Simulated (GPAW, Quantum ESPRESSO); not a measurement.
Consider Mg (I4/mmm).

```xyz
1
Lattice="-1.8360 1.8360 1.6794 1.8360 -1.8360 1.6794 1.8360 1.8360 -1.6794" Properties=species:S:1:pos:R:3 pbc="T T T"
Mg    0.0000    0.0000    0.0000
```

Absorber: atom 1, with 8 Mg at 3.09 Å, 2 Mg at 3.36 Å and 4 Mg at 3.67 Å (14-fold, site symmetry 4/mmm). Method: Quantum ESPRESSO XSpectra, LDA, excited-electron core hole (neutral cell), 8-atom cell with 6.2 Å between holes, 6×6×6 k points, dipole transitions, Lorentzian half width 0.3 eV up to 4 eV, rising linearly to 2.5 eV at 25 eV.

This is not the structure that Mg takes at ambient pressure and room temperature (hexagonal, No. 194); it is a model or a phase of other conditions.

**Question.** What does the Mg K edge look like?

Main maxima up to 24 eV above the zero (height): 0.9 eV (0.75), 2.0 eV (0.97), 3.2 eV (1.02), 4.0 eV (1.04), 5.9 eV (1.15), 8.0 eV (1.17) and 10.0 eV (1.16). A K edge sees empty p states on the absorber. The total-energy difference is 1307.49 eV. One term is added: -12.89 eV, since the hole is spin-paired here and a spin-polarised one costs that much less in the free atom (computed apart). The photon energy is then 1294.60 eV. The tabulated edge of the element is 1303 eV. The functional leaves an error in such absolute values: in the free atom LDA prices this hole 6.5 eV below PBE (computed apart), and PBE is itself good to a few eV.

The Mg K spectrum (energy from the energy zero of the input (xe0, at the border of filled and empty states); intensity scaled to a mean of 1 over the first 20 eV; the points at xe0, where the cut of filled states can leave a spike, are interpolated; polarised curves are means over the symmetry-equivalent atoms):

| E (eV) | isotropic | ε ⊥ c | ε ∥ c |
| --- | --- | --- | --- |
| -2.0 | 0.04 | 0.04 | 0.04 |
| -1.0 | 0.09 | 0.08 | 0.09 |
| 0.0 | 0.47 | 0.45 | 0.50 |
| 1.0 | 0.74 | 0.77 | 0.67 |
| 2.0 | 0.97 | 1.01 | 0.88 |
| 3.0 | 0.98 | 1.03 | 0.88 |
| 4.0 | 1.04 | 1.01 | 1.08 |
| 5.0 | 0.98 | 0.92 | 1.10 |
| 6.0 | 1.15 | 1.13 | 1.19 |
| 7.0 | 1.03 | 1.03 | 1.01 |
| 8.0 | 1.17 | 1.18 | 1.14 |
| 9.0 | 1.13 | 1.14 | 1.12 |
| 10.0 | 1.16 | 1.15 | 1.19 |
| 11.0 | 1.11 | 1.08 | 1.17 |
| 12.0 | 1.11 | 1.10 | 1.14 |
| 13.0 | 1.07 | 1.07 | 1.08 |
| 14.0 | 1.04 | 1.04 | 1.04 |
| 15.0 | 1.02 | 1.01 | 1.03 |
| 16.0 | 0.99 | 0.97 | 1.03 |
| 17.0 | 0.95 | 0.94 | 0.99 |
| 18.0 | 0.92 | 0.92 | 0.92 |
| 19.0 | 0.88 | 0.90 | 0.83 |
| 20.0 | 0.85 | 0.90 | 0.75 |
| 21.0 | 0.83 | 0.89 | 0.71 |
| 22.0 | 0.82 | 0.88 | 0.71 |
| 23.0 | 0.82 | 0.86 | 0.73 |
| 24.0 | 0.82 | 0.83 | 0.79 |
| 25.0 | 0.82 | 0.81 | 0.85 |
| 26.0 | 0.83 | 0.80 | 0.89 |
| 27.0 | 0.85 | 0.80 | 0.93 |
| 28.0 | 0.87 | 0.83 | 0.97 |
| 29.0 | 0.91 | 0.86 | 0.99 |
| 30.0 | 0.95 | 0.92 | 1.01 |
| 31.0 | 0.99 | 0.98 | 1.02 |
| 32.0 | 1.03 | 1.04 | 1.02 |

The holes are only 6.2 Å apart, so the shape is probably not converged with cell size; no larger cell was run here. The structure is a computed Materials Project entry and may be a hypothetical form.

Measured cost of the runs behind these results (LDA, Mg, cutoff 40 Ry), on shared hosts:

| program | run | atoms | k-mesh | core hole | hardware | wall time |
| --- | --- | --- | --- | --- | --- | --- |
| Quantum ESPRESSO's pw.x | SCF | 1 | 11×11×11 | – | 4 MPI ranks of Arm Neoverse V1 | 2 s |
| Quantum ESPRESSO's pw.x | SCF | 8 | 5×5×5 | XCH | 4 MPI ranks of Arm Neoverse V1 | 14 s |
| Quantum ESPRESSO's xspectra.x | a stored spectrum broadened anew | 8 | 6×6×6 | XCH | 1 thread of Arm Neoverse V1 | 5.7 s |

Each time is that of one step. Some steps read the files of earlier runs, which need not all be listed here.

[Banner, clock and machine lines of the logs are left out without a mark of their own.]

[Logs are printed without paths, hosts, clocks, repeated set-up lines and the standing remarks that a program may print on its own settings, such as how far it seeks lower states.]

[Hosts, paths, dates, database ids (printed as entryN), source tags and the programs' standing remarks are cut or masked in the printed files.]

[Lists of maxima count a maximum above −3 eV only where it reaches 4 % of the highest in the window and stands out from its surroundings by 2 % of it (1.5 % where it reaches 55 %); shoulders and weaker maxima are passed over, and of the rest the first, up to two pre-edge ones and the few strongest are named.]

[This study's Quantum ESPRESSO runs used version 7.5.]
